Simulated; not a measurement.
# Pulling apart: apex to apex contact, between Pd (111) faces with pyramids, part 2 of 2

Wanted: the geometry, energy and conductance at each step of a pull.

The experiment to be reproduced. The histogram of clean palladium break junctions peaks at about 1.8 G0 for a one-atom contact (Csonka et al., Phys. Rev. Lett. (2004), arXiv:cond-mat/0404538).

DFT PBE, plane waves, PAW; relaxation of a junction, electrodes held but for their tips (the session's first sound run).

So far, conductance of the junction (G₀): step 3 (transmission, displacement -1 Å) 2.55; step 5 (displacement -0.7 Å) 2.62; step 7 (displacement -0.4 Å) 2.42.

**8. Relaxing the junction, displacement -0.1 Å**

This step: DFT PBE, plane waves, PAW; relaxation of a junction, electrodes held but for their tips.

The electrodes are moved to a displacement of -0.1 Å, starting from the last relaxed geometry, with the added length put in thirds behind each tip atom and into one gap between the tips; the free atoms then relax.

The cell differs from the one that the last finished run ended in (c 22.262 → 22.562 Å).

File input.yaml:

```yaml
crystal:
  lattice:
    - [8.3580021536, 0.0, 0.0]
    - [4.1790010768, 7.2382421899, 0.0]
    - [0.0, 0.0, 22.5617747831]
  atoms:
    - { symbol: Pd, position: [0.722222222, 0.722222222, 0.0] }
    - { symbol: Pd, position: [0.722222222, 0.055555556, 0.0] }
    - { symbol: Pd, position: [0.722222222, 0.388888889, 0.0] }
    - { symbol: Pd, position: [0.055555556, 0.722222222, 0.0] }
    - { symbol: Pd, position: [0.055555556, 0.055555556, 0.0] }
    - { symbol: Pd, position: [0.055555556, 0.388888889, 0.0] }
    - { symbol: Pd, position: [0.388888889, 0.722222222, 0.0] }
    - { symbol: Pd, position: [0.388888889, 0.055555556, 0.0] }
[... 50 atom lines left out ...]
    - { symbol: Pd, position: [0.944444444, 0.277777778, 0.89917637] }
    - { symbol: Pd, position: [0.277777778, 0.611111111, 0.89917637] }
    - { symbol: Pd, position: [0.277777778, 0.944444444, 0.89917637] }
    - { symbol: Pd, position: [0.277777778, 0.277777778, 0.89917637] }
kpoints:
  mp_grid: { grid: [2, 2, 1] }
scf:
  occupations: { method: fermi_dirac, width: 0.1 }
hamiltonian:
  xc: pbe
relax:
  constraints:
    - { sites: [0, 1, 2, 3, 4, 5, 6, 7, 8, 9, 10, 11, 12, 13, 14, 15, 16, 17, 18, 19, 20, 21, 22, 23, 24, 25, 26, 35, 36, 37, 38, 39, 40, 41, 42, 43, 44, 45, 46, 47, 48, 49, 50, 51, 52, 53, 54, 55, 56, 57, 58, 59, 60, 61] }
  f_tol: 0.06
  max_steps: 35
basis:
  ecutwfc: "350 eV"
```

Command:

```bash
$ dft run input.yaml --threads 8 --pin off --max-ram 20480MiB --backend cpu --events-out ev --progress --plain --runs-dir out
```

The job ended after 47 s (8 threads of Arm Neoverse V2, shared host; peak memory 5.1 GiB).

Relaxation path:

```
step  energy less that of the first step (eV)  largest force component (eV/Å)
   1                                   0.0000                          0.2454
   2                                  -0.0242                          0.0798
   3                                  -0.0251                          0.0053
```

Forces are held to the 12 operations that the run works with; a distortion that breaks them can't arise in this run.

The atoms that moved most (Å):

```
atom      dx      dy      dz  length
Pd33  -0.017  -0.010  -0.024   0.031
Pd34   0.017  -0.010  -0.024   0.031
Pd35   0.000   0.020  -0.024   0.031
Pd28   0.017   0.010   0.024   0.031
Pd30   0.000  -0.020   0.024   0.031
Pd29  -0.017   0.010   0.024   0.031
```

The largest force component on a free atom ends at 0.005 eV/Å, under the limit of 0.06. 

**9. The open system, displacement -0.1 Å**

This step: DFT PBE, plane waves, PAW; transmission of a junction between electrodes.

File input.yaml:

```yaml
crystal:
  lattice:
    - [8.3580021536, 0.0, 0.0]
    - [4.1790010768, 7.2382421899, 0.0]
    - [0.0, 0.0, 22.5617747831]
  atoms:
    - { symbol: Pd, position: [0.722222222, 0.722222222, -3.0e-10] }
    - { symbol: Pd, position: [0.722222222, 0.055555556, -3.0e-10] }
    - { symbol: Pd, position: [0.722222222, 0.388888889, -3.0e-10] }
    - { symbol: Pd, position: [0.055555556, 0.722222222, -3.0e-10] }
    - { symbol: Pd, position: [0.0555555557, 0.0555555557, -3.0e-10] }
    - { symbol: Pd, position: [0.0555555557, 0.3888888887, -3.0e-10] }
    - { symbol: Pd, position: [0.388888889, 0.722222222, -3.0e-10] }
    - { symbol: Pd, position: [0.3888888887, 0.0555555557, -3.0e-10] }
[... 50 atom lines left out ...]
    - { symbol: Pd, position: [0.944444444, 0.277777778, 0.8991763697] }
    - { symbol: Pd, position: [0.277777778, 0.611111111, 0.8991763697] }
    - { symbol: Pd, position: [0.277777778, 0.944444444, 0.8991763697] }
    - { symbol: Pd, position: [0.277777778, 0.277777778, 0.8991763697] }
kpoints:
  mp_grid: { grid: [4, 4, 1] }
scf:
  occupations: { method: fermi_dirac, width: 0.1 }
hamiltonian:
  xc: pbe
output:
  transmission:
    leads: [[53, 0]]
    e_range: [-0.28, 0.28]
    de: 0.035
    kmesh: [4, 4]
  write_potential: true
  write_density: true
  volumetric_format: npy
```

The job ended after 19 min (8 threads; peak memory 13 GiB).

The transmission, one spin by energy, zero at the Fermi level:

```
energy (eV)  transmission, one spin
     -0.280                    2.57
     -0.245                    2.58
     -0.210                    2.45
     -0.175                    2.55
     -0.140                    2.52
     -0.105                    2.57
     -0.070                    2.34
     -0.035                    2.07
      0.000                    2.23
      0.035                    2.21
      0.070                    2.26
      0.105                    2.15
      0.140                    1.71
      0.175                    1.22
      0.210                    1.12
      0.245                    1.03
      0.280                    1.01
```

The conductance is 2.21 G₀. The conductance is 0.91 times that of the last run that gave one. The lead's Hamiltonian steps by 58.1 meV, which the program calls too much for a lead. The largest term of the program's error estimate is 46 %, from the steps of its leads' Hamiltonians or their offsets.

**10. Relaxing the junction, displacement 0.3 Å**

This step: DFT PBE, plane waves, PAW; relaxation of a junction, electrodes held but for their tips.

The electrodes are moved to a displacement of 0.3 Å, starting from the last relaxed geometry, with the added length put in thirds behind each tip atom and into one gap between the tips; the free atoms then relax.

The cell differs from the one that the last finished run ended in (c 22.562 → 22.962 Å).

File input.yaml:

```yaml
crystal:
  lattice:
    - [8.3580021536, 0.0, 0.0]
    - [4.1790010768, 7.2382421899, 0.0]
    - [0.0, 0.0, 22.9617747831]
  atoms:
    - { symbol: Pd, position: [0.722222222, 0.722222222, 0.0] }
    - { symbol: Pd, position: [0.722222222, 0.055555556, 0.0] }
    - { symbol: Pd, position: [0.722222222, 0.388888889, 0.0] }
    - { symbol: Pd, position: [0.055555556, 0.722222222, 0.0] }
    - { symbol: Pd, position: [0.055555556, 0.055555556, 0.0] }
    - { symbol: Pd, position: [0.055555556, 0.388888889, 0.0] }
    - { symbol: Pd, position: [0.388888889, 0.722222222, 0.0] }
    - { symbol: Pd, position: [0.388888889, 0.055555556, 0.0] }
[... 50 atom lines left out ...]
    - { symbol: Pd, position: [0.944444444, 0.277777778, 0.900932743] }
    - { symbol: Pd, position: [0.277777778, 0.611111111, 0.900932743] }
    - { symbol: Pd, position: [0.277777778, 0.944444444, 0.900932743] }
    - { symbol: Pd, position: [0.277777778, 0.277777778, 0.900932743] }
kpoints:
  mp_grid: { grid: [2, 2, 1] }
scf:
  occupations: { method: fermi_dirac, width: 0.1 }
hamiltonian:
  xc: pbe
relax:
  constraints:
    - { sites: [0, 1, 2, 3, 4, 5, 6, 7, 8, 9, 10, 11, 12, 13, 14, 15, 16, 17, 18, 19, 20, 21, 22, 23, 24, 25, 26, 35, 36, 37, 38, 39, 40, 41, 42, 43, 44, 45, 46, 47, 48, 49, 50, 51, 52, 53, 54, 55, 56, 57, 58, 59, 60, 61] }
  f_tol: 0.06
  max_steps: 35
basis:
  ecutwfc: "350 eV"
```

It took 49 s on 8 threads; peak memory 5.1 GiB.

The largest force component on a free atom ends at 0.020 eV/Å, under the limit of 0.06. 

**11. Transmission, displacement 0.3 Å**

This step: DFT PBE, plane waves, PAW; transmission of a junction between electrodes.

File input.yaml:

```yaml
crystal:
  lattice:
    - [8.3580021536, 0.0, 0.0]
    - [4.1790010768, 7.2382421899, 0.0]
    - [0.0, 0.0, 22.9617747831]
  atoms:
    - { symbol: Pd, position: [0.722222222, 0.722222222, 0.0] }
    - { symbol: Pd, position: [0.722222222, 0.055555556, 0.0] }
    - { symbol: Pd, position: [0.722222222, 0.388888889, 0.0] }
    - { symbol: Pd, position: [0.055555556, 0.722222222, 0.0] }
    - { symbol: Pd, position: [0.0555555557, 0.0555555557, 0.0] }
    - { symbol: Pd, position: [0.0555555557, 0.3888888887, 0.0] }
    - { symbol: Pd, position: [0.388888889, 0.722222222, 0.0] }
    - { symbol: Pd, position: [0.3888888887, 0.0555555557, 0.0] }
[... 50 atom lines left out ...]
    - { symbol: Pd, position: [0.944444444, 0.277777778, 0.900932743] }
    - { symbol: Pd, position: [0.277777778, 0.611111111, 0.900932743] }
    - { symbol: Pd, position: [0.277777778, 0.944444444, 0.900932743] }
    - { symbol: Pd, position: [0.277777778, 0.277777778, 0.900932743] }
kpoints:
  mp_grid: { grid: [4, 4, 1] }
scf:
  occupations: { method: fermi_dirac, width: 0.1 }
hamiltonian:
  xc: pbe
output:
  transmission:
    leads: [[53, 0]]
    e_range: [-0.28, 0.28]
    de: 0.035
    kmesh: [4, 4]
  write_potential: true
  write_density: true
  volumetric_format: npy
```

The job ended after 19 min (8 threads; peak memory 12 GiB).

Transmission, one spin against energy, zero at the Fermi level:

```
energy (eV)  transmission, one spin
     -0.280                    2.37
     -0.245                    2.32
     -0.210                    2.38
     -0.175                    2.50
     -0.140                    2.39
     -0.105                    2.57
     -0.070                    2.37
     -0.035                    2.07
      0.000                    2.18
      0.035                    1.94
      0.070                    1.60
      0.105                    1.47
      0.140                    1.16
      0.175                    1.01
      0.210                   0.973
      0.245                   0.950
      0.280                   0.935
```

The conductance is 2.07 G₀. The conductance is 0.94 times that of the last run that gave one. The lead's Hamiltonian steps by 58.2 meV, which the program calls too much for a lead. The largest term of the program's error estimate is 54 %, from band edges of the leads and from resonances.

**12. Relaxing the junction, displacement 0.7 Å**

This step: DFT PBE, plane waves, PAW; relaxation of a junction, electrodes held but for their tips.

The electrodes are moved to a displacement of 0.7 Å, starting from the last relaxed geometry, with the added length put in thirds behind each tip atom and into one gap between the tips; the free atoms then relax.

The cell differs from the one that the last finished run ended in (c 22.962 → 23.362 Å).

File input.yaml:

```yaml
crystal:
  lattice:
    - [8.3580021536, 0.0, 0.0]
    - [4.1790010768, 7.2382421899, 0.0]
    - [0.0, 0.0, 23.3617747831]
  atoms:
    - { symbol: Pd, position: [0.722222222, 0.722222222, 0.0] }
    - { symbol: Pd, position: [0.722222222, 0.055555556, 0.0] }
    - { symbol: Pd, position: [0.722222222, 0.388888889, 0.0] }
    - { symbol: Pd, position: [0.055555556, 0.722222222, 0.0] }
    - { symbol: Pd, position: [0.055555556, 0.055555556, 0.0] }
    - { symbol: Pd, position: [0.055555556, 0.388888889, 0.0] }
    - { symbol: Pd, position: [0.388888889, 0.722222222, 0.0] }
    - { symbol: Pd, position: [0.388888889, 0.055555556, 0.0] }
[... 50 atom lines left out ...]
    - { symbol: Pd, position: [0.944444444, 0.277777778, 0.902628971] }
    - { symbol: Pd, position: [0.277777778, 0.611111111, 0.902628971] }
    - { symbol: Pd, position: [0.277777778, 0.944444444, 0.902628971] }
    - { symbol: Pd, position: [0.277777778, 0.277777778, 0.902628971] }
kpoints:
  mp_grid: { grid: [2, 2, 1] }
scf:
  occupations: { method: fermi_dirac, width: 0.1 }
hamiltonian:
  xc: pbe
relax:
  constraints:
    - { sites: [0, 1, 2, 3, 4, 5, 6, 7, 8, 9, 10, 11, 12, 13, 14, 15, 16, 17, 18, 19, 20, 21, 22, 23, 24, 25, 26, 35, 36, 37, 38, 39, 40, 41, 42, 43, 44, 45, 46, 47, 48, 49, 50, 51, 52, 53, 54, 55, 56, 57, 58, 59, 60, 61] }
  f_tol: 0.06
  max_steps: 35
basis:
  ecutwfc: "350 eV"
```

The job ended after 77 s (8 threads; peak memory 5.2 GiB).

The largest force component on a free atom ends at 0.036 eV/Å, under the limit of 0.06. 

**13. The series together**

Times are for 8 threads of Arm Neoverse V2, shared host. The runs compared:

```
no.  displacement (Å)  energy at zero smearing less the lowest (eV)  time  memory (GiB)
  1                -1                                        0.1547  63 s           4.9
  2              -0.7                                       0.01542  48 s           5.0
  3              -0.4                                             0  50 s           5.0
  4              -0.1                                        0.1534  47 s           5.1
  5               0.3                                        0.5248  49 s           5.1
  6               0.7                                        0.8213  77 s           5.2
```

**14. Transmission, displacement 0.7 Å**

This step: DFT PBE, plane waves, PAW; transmission of a junction between electrodes.

File input.yaml:

```yaml
crystal:
  lattice:
    - [8.3580021536, 0.0, 0.0]
    - [4.1790010768, 7.2382421899, 0.0]
    - [0.0, 0.0, 23.3617747831]
  atoms:
    - { symbol: Pd, position: [0.722222222, 0.722222222, 1.0e-10] }
    - { symbol: Pd, position: [0.722222222, 0.055555556, 1.0e-10] }
    - { symbol: Pd, position: [0.722222222, 0.388888889, 1.0e-10] }
    - { symbol: Pd, position: [0.055555556, 0.722222222, 1.0e-10] }
    - { symbol: Pd, position: [0.0555555557, 0.0555555557, 1.0e-10] }
    - { symbol: Pd, position: [0.0555555557, 0.3888888887, 1.0e-10] }
    - { symbol: Pd, position: [0.388888889, 0.722222222, 1.0e-10] }
    - { symbol: Pd, position: [0.3888888887, 0.0555555557, 1.0e-10] }
[... 50 atom lines left out ...]
    - { symbol: Pd, position: [0.944444444, 0.277777778, 0.9026289711] }
    - { symbol: Pd, position: [0.277777778, 0.611111111, 0.9026289711] }
    - { symbol: Pd, position: [0.277777778, 0.944444444, 0.9026289711] }
    - { symbol: Pd, position: [0.277777778, 0.277777778, 0.9026289711] }
kpoints:
  mp_grid: { grid: [4, 4, 1] }
scf:
  occupations: { method: fermi_dirac, width: 0.1 }
hamiltonian:
  xc: pbe
output:
  transmission:
    leads: [[53, 0]]
    e_range: [-0.28, 0.28]
    de: 0.035
    kmesh: [4, 4]
  write_potential: true
  write_density: true
  volumetric_format: npy
```

It took 19 min on 8 threads; peak memory 12 GiB.

The conductance is 1.22 G₀. The conductance is 0.59 times that of the last run that gave one. The lead's Hamiltonian steps by 59.0 meV, which the program calls too much for a lead. The largest term of the program's error estimate is 82 %, from the steps of its leads' Hamiltonians or their offsets.

**15. Side by side**

Times are for 8 threads of Arm Neoverse V2, shared host. The series side by side:

```
no.  displacement (Å)  conductance at 300 K (G₀)    time  memory (GiB)
  1                -1                      2.547  18 min            12
  2              -0.7                      2.616  16 min            13
  3              -0.4                      2.422  17 min            13
  4              -0.1                      2.208  19 min            13
  5               0.3                      2.066  19 min            12
  6               0.7                      1.224  19 min            12
```

The runs together. Transmission against energy, zero at the Fermi level:

```
energy (eV)    -1  -0.7  -0.4  -0.1    0.3    0.7
     -0.280  2.64  2.59  2.58  2.57   2.37  0.813
     -0.245  2.76  2.67  2.62  2.58   2.32  0.868
     -0.210  2.76  2.55  2.47  2.45   2.38   1.11
     -0.175  2.74  2.77  2.61  2.55   2.50   1.04
     -0.140  2.59  2.77  2.62  2.52   2.39   1.14
     -0.105  2.46  2.79  2.68  2.57   2.57   1.22
     -0.070  2.21  2.55  2.48  2.34   2.37   1.44
     -0.035  2.43  2.49  2.25  2.07   2.07   1.54
      0.000  2.60  2.69  2.45  2.23   2.18   1.21
      0.035  2.65  2.61  2.39  2.21   1.94  0.910
      0.070  2.67  2.66  2.52  2.26   1.60  0.861
      0.105  2.60  2.66  2.52  2.15   1.47  0.873
      0.140  2.54  2.42  2.06  1.71   1.16  0.770
      0.175  2.14  1.89  1.82  1.22   1.01  0.712
      0.210  2.03  1.94  1.35  1.12  0.973  0.699
      0.245  2.06  1.45  1.08  1.03  0.950  0.689
      0.280  1.08  1.19  1.03  1.01  0.935  0.685
```

**16. Summary of results**

```
conductance at -1.0 Å                                           : 2.55 G₀
conductance at -0.7 Å                                           : 2.62 G₀
conductance at -0.4 Å                                           : 2.42 G₀
conductance at -0.1 Å                                           : 2.21 G₀
conductance at 0.3 Å                                            : 2.07 G₀
conductance at 0.7 Å                                            : 1.22 G₀
largest mean force between two steps, from the relaxed energies : 1.49 nN
conductance of the contact, histogram peak, measured            : 1.8 G₀ (Csonka et al., Phys. Rev. Lett. (2004), arXiv:cond-mat/0404538)
```

What this shows: The computed conductance ahead of the peak force of 2.2 G₀ stands against 1.8 G₀ measured, 1.2 times the nearest measured value. One ideal geometry is set against a histogram over many junctions. Along the trace the conductance goes from 2.55 G₀ to 1.22 G₀. The mean force, from the relaxations' energies at zero smearing, peaks at 1.49 nN between -0.1 and 0.3 Å, and it has not fallen to half of that by the last step, so the contact still bears load. Only 8 atoms are free, and every relaxation keeps 12 symmetry operations or more, which bars some slips and sideways moves. On the relaxations' thin mesh such forces are good to some tenths of a nN. Each step is relaxed from the one before without thermal motion; a real trace also samples thermal rearrangements. Transport is coherent and elastic here: the atoms are frozen, so scattering by vibrations plays no part. The free region is short: held atoms still bear up to 0.5 eV/Å after a relaxation. In 6 runs the program finds the step of the lead's Hamiltonian too large, so longer leads may change the transmission. One term of the program's error estimate for a conductance, of a junction or of the perfect wire, reaches 82 % in this session. A junction with open d shells ran without spin, and none was tried there; atoms at the junction may want a moment.

[Logs are printed without paths, hosts, clocks, repeated set-up lines and the standing remarks that a program may print on its own settings, such as how far it seeks lower states.]

[Hosts, paths, dates, database ids (printed as entryN), source tags and the programs' standing remarks are cut or masked in the printed files.]
